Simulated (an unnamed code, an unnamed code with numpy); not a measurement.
# GaP: the band gap under zero-point and thermal motion, part 2 of 5

Wanted: the zero-point renormalisation and temperature dependence of the gap of GaP.

unnamed code; DFT LDA, scalar-relativistic, plane waves, PAW.

So far, gap on the ground-state mesh (eV): step 2 (run at the given cell) 1.49; step 3 (smearing width 0.01 eV, other band count) 1.49.

## 5. Reference at rest, 2 atoms

The undisplaced cell with the same mesh and settings, so that errors cancel in the differences.

Contents of input.yaml:

```yaml
crystal:
  lattice:
    - [0.0, 2.72525, 2.72525]
    - [2.72525, 0.0, 2.72525]
    - [2.72525, 2.72525, 0.0]
  atoms:
    - { symbol: Ga, position: [0.0, 0.0, 0.0] }
    - { symbol: P, position: [0.75, 0.75, 0.75] }
kpoints:
  mp_grid: { grid: [8, 8, 8] }
hamiltonian:
  xc: lda
scf:
  occupations: { method: gaussian, width: 0.01 }
  n_extra_bands: 8
output:
  eigenvalues: true
  eigenstates:
    kpoints:
      - [0.0, 0.0, 0.0]
      - [0.0, 0.426608487, 0.426608487]
      - [0.426608487, 0.0, 0.426608487]
      - [0.426608487, 0.426608487, 0.0]
checkpoint:
  read: start.run
  write: ck
  compress: false
  write_wavefunctions: false
  write_every: 100000
```

On the command line:

```sh
$ dft run input.yaml --threads 4 --pin off --max-ram 16384MiB --backend cpu --events-out ev --progress --plain --runs-dir out
```

Numbers of over 12 decimals in the logs are rounded to 6 here.

Log:

```text
[...]
Crystal: 2 atoms, lattice volume = 40.481 Å³
Basis set: ecut = 420 eV, 749 PW (Γ)
Bands: 17, of which v1, the nominal top of the filled ones, is band 9 counted from 1 (8 counted from 0)
Symmetry: 24 space group operations
[...]
k-points: 29 of 512 (time reversal used)
[...]
SCF iter   3: F=-4433.754006 eV  HF=-4433.754006 eV  |F-HF|=5.00e-11  |Δ(HF+E_count)|=  1.68e-10  Δρ=8.42e-7  dr2=1.50e-10  ethr=3.59e-12  ⟨swp⟩=1.1  Hψ=1348  notcnv=0
SCF 1 converged in 3 iterations: F = -4433.754006 eV  dr2 = 1.50e-10
[...]
SCF converged after 3 iterations
Free energy (F): -4433.754006 eV
[...]
Internal energy: -4433.754006 eV  (E = F + TS)
E sigma→0 (E₀):  -4433.754006 eV
Fermi energy:    7.586360 eV
[...]
--- Band table (eV; the first three rows and the last of 29) ---
  k-point 0: bands = [... 5 lower, -5.6783, 6.8411, 6.8411, 6.8411, 8.4498, 10.6273, 10.6273, 10.6273, ... 4 higher]
  k-point 1: bands = [... 5 lower, -5.4762, 5.1631, 6.6069, 6.6069, 9.1204, 10.9795, 10.9795, 11.1779, ... 4 higher]
  k-point 2: bands = [... 5 lower, -4.9014, 2.9037, 6.1692, 6.1692, 8.8286, 11.4878, 11.4878, 13.0179, ... 4 higher]
  k-point 28: bands = [... 5 lower, -2.5836, 0.1961, 3.2200, 3.3672, 11.4297, 11.6027, 12.7992, 12.8415, ... 4 higher]
```

Elapsed: 0.67 s, on 4 threads of Arm Neoverse V2, shared host; peak memory 0.3 GiB; 2 s of CPU time.

Numbers from this step:

- CBM k: 0, 0.375, 0.375

From the run's Fermi level; bands 1 to 9 are filled. Levels at the listed points:

```
    k1      k2      k3  band 7 (eV)  band 8 (eV)  band 9 (eV)  band 10 (eV)  band 11 (eV)  band 12 (eV)
     0       0       0      -0.7452      -0.7452      -0.7452        0.8635         3.041         3.041
     0  0.4266  0.4266        -7.14       -3.363       -3.363        0.6929         1.233          8.94
0.4266       0  0.4266        -7.14       -3.363       -3.363        0.6929         1.233          8.94
0.4266  0.4266       0        -7.14       -3.363       -3.363        0.6929         1.233          8.94
```

## 6. Frozen phonon, amplitude 0.21931 amu½ Å

The atoms are displaced along one zone-centre mode by its zero-point amplitude, in both senses: the odd part gives the linear coupling, the even part the shift of the gap.

input.yaml, the sections that differ from step 5:

```yaml
crystal:
  lattice:
    - [0.0, 2.72525, 2.72525]
    - [2.72525, 0.0, 2.72525]
    - [2.72525, 2.72525, 0.0]
  atoms:
    - { symbol: Ga, position: [-0.0026724889, 0.0026724889, -0.0026724889] }
    - { symbol: P, position: [0.7560159279, 0.7439840721, 0.7560159279] }
scf:
  occupations: { method: gaussian, width: 0.01 }
  n_extra_bands: 8
  convergence: { dr2_threshold: 1.0e-10 }
# kpoints, hamiltonian, output: as in step 5
# checkpoint: removed
```

Log:

```text
[...]
Crystal: 2 atoms, lattice volume = 40.481 Å³
Basis set: ecut = 420 eV, 749 PW (Γ)
Bands: 17, of which v1, the nominal top of the filled ones, is band 9 counted from 1 (8 counted from 0)
Symmetry: 4 space group operations
[...]
k-points: 95 of 512 (time reversal used)
[...]
SCF iter   1: F=—  HF=-4433.749246 eV  |F-HF|=—  |Δ(HF+E_count)|=         —  Δρ=6.14e-3  dr2=1.68e-2  ethr=1.77e-3  ⟨swp⟩=6.7  Hψ=10569  notcnv=0
[...]
SCF iter   8: F=-4433.743153 eV  HF=-4433.743153 eV  |F-HF|=2.09e-11  |Δ(HF+E_count)|=  2.67e-10  Δρ=2.46e-7  dr2=3.20e-11  ethr=1.00e-12  ⟨swp⟩=7.8  Hψ=7561  notcnv=0
SCF 1 converged in 8 iterations: F = -4433.743153 eV  dr2 = 3.20e-11
[...]
SCF converged after 8 iterations
Free energy (F): -4433.743153 eV
[...]
Internal energy: -4433.743153 eV  (E = F + TS)
E sigma→0 (E₀):  -4433.743153 eV
Fermi energy:    7.627911 eV
[...]
--- Band table (eV; the first three rows and the last of 95) ---
  k-point 0: bands = [... 5 lower, -5.6783, 6.6896, 6.8460, 6.9810, 8.4495, 10.5506, 10.6221, 10.7178, ... 4 higher]
  k-point 1: bands = [... 5 lower, -5.4774, 5.2363, 6.4668, 6.6695, 9.0871, 10.9070, 11.0647, 11.1866, ... 4 higher]
  k-point 2: bands = [... 5 lower, -4.9082, 2.9790, 6.0429, 6.2475, 8.7751, 11.3486, 11.5789, 13.0316, ... 4 higher]
  k-point 94: bands = [... 5 lower, -2.6846, -0.0001, 4.0647, 4.1950, 8.2748, 8.5801, 17.2021, 17.3316, ... 4 higher]
```

Run time: 1.8 s. Hardware: 4 threads; peak memory 0.37 GiB; 6.6 s of CPU time.

This step gave:

```yaml
free_energy: -4433.7432 eV
energy_per_atom: -2216.8716 eV
cbm_k: -0.5, 0, -0.5
gap_on_the_ground_state_mesh: 1.294 eV
direct_gap_on_the_ground_state_mesh: 1.468 eV
```

From the run's Fermi level; bands 1 to 9 are filled. Levels at the listed points:

```
    k1      k2      k3  band 7 (eV)  band 8 (eV)  band 9 (eV)  band 10 (eV)  band 11 (eV)  band 12 (eV)
     0       0       0      -0.9383      -0.7819      -0.6469        0.8216         2.923         2.994
     0  0.4266  0.4266       -7.188       -3.401         -3.4        0.6478         1.188         8.894
0.4266       0  0.4266       -7.175       -3.473       -3.341        0.6233         1.218         8.855
0.4266  0.4266       0       -7.188       -3.401         -3.4        0.6478         1.188         8.894
```

## 7. Frozen phonon, amplitude -0.21931 amu½ Å

input.yaml, the sections that differ from step 6:

```yaml
crystal:
  lattice:
    - [0.0, 2.72525, 2.72525]
    - [2.72525, 0.0, 2.72525]
    - [2.72525, 2.72525, 0.0]
  atoms:
    - { symbol: Ga, position: [0.0026724889, -0.0026724889, 0.0026724889] }
    - { symbol: P, position: [0.7439840721, 0.7560159279, 0.7439840721] }
# kpoints, hamiltonian, scf, output: as in step 6
```

Log:

```text
[...]
Crystal: 2 atoms, lattice volume = 40.481 Å³
Basis set: ecut = 420 eV, 749 PW (Γ)
Bands: 17, of which v1, the nominal top of the filled ones, is band 9 counted from 1 (8 counted from 0)
Symmetry: 4 space group operations
[...]
k-points: 95 of 512 (time reversal used)
[...]
--- Band table (eV; the first three rows and the last of 95) ---
  k-point 0: bands = [... 5 lower, -5.6783, 6.6896, 6.8460, 6.9810, 8.4495, 10.5506, 10.6221, 10.7178, ... 4 higher]
  k-point 1: bands = [... 5 lower, -5.4753, 5.0816, 6.5539, 6.7368, 9.1514, 10.9058, 11.0174, 11.2043, ... 4 higher]
  k-point 2: bands = [... 5 lower, -4.8964, 2.8251, 6.0982, 6.2882, 8.8807, 11.4025, 11.6247, 13.0043, ... 4 higher]
  k-point 94: bands = [... 5 lower, -2.6846, -0.0001, 4.0647, 4.1950, 8.2748, 8.5801, 17.2021, 17.3316, ... 4 higher]
[key lines of the parts left out:]
SCF converged after 8 iterations
Free energy (F): -4433.743153 eV
Fermi energy:    7.627911 eV
```

The job ended after 1.8 s (4 threads; peak memory 0.37 GiB; 6.5 s of CPU time).

## 8. Shifts by mode

The pairs of runs are combined mode by mode.

This step: DFT LDA, scalar-relativistic, plane waves, PAW (unnamed code with numpy post-processing).

Numbers from this step:

| Item | Value |
| --- | --- |
| zero-point shift from zone-centre modes | -28.2 meV |

D: r.m.s. linear shift or splitting per unit displacement, normalised to the mass of the cell; one member of each degenerate set. Frozen modes, by row:

```
mode  symmetry  frequency (cm⁻¹)  degeneracy  |D| at the valence edge (eV/Å)  |D| at the conduction edge (eV/Å)  gap shift at the zero-point amplitude, one mode (meV)  frequency from the energy (cm⁻¹)
   4        T2             350.5           3                           5.443                                  0                                                  -9.41                             350.3
```

Zone-centre optical modes alone, quadratic order. Table of gap shift by temperature:

```
temperature (K)  gap shift (meV)
              0            -28.2
            100            -28.6
            200            -33.2
            300            -41.2
            400            -50.6
            600            -71.1
            800            -92.6
```

[end of part 2 of 5]

[Launcher and loader lines and one remark on files are left out of these logs.]

[Logs are printed without paths, hosts, clocks, repeated set-up lines and the standing remarks that a program may print on its own settings, such as how far it seeks lower states.]

[Hosts, paths, dates, database ids (printed as entryN), source tags and the programs' standing remarks are cut or masked in the printed files.]
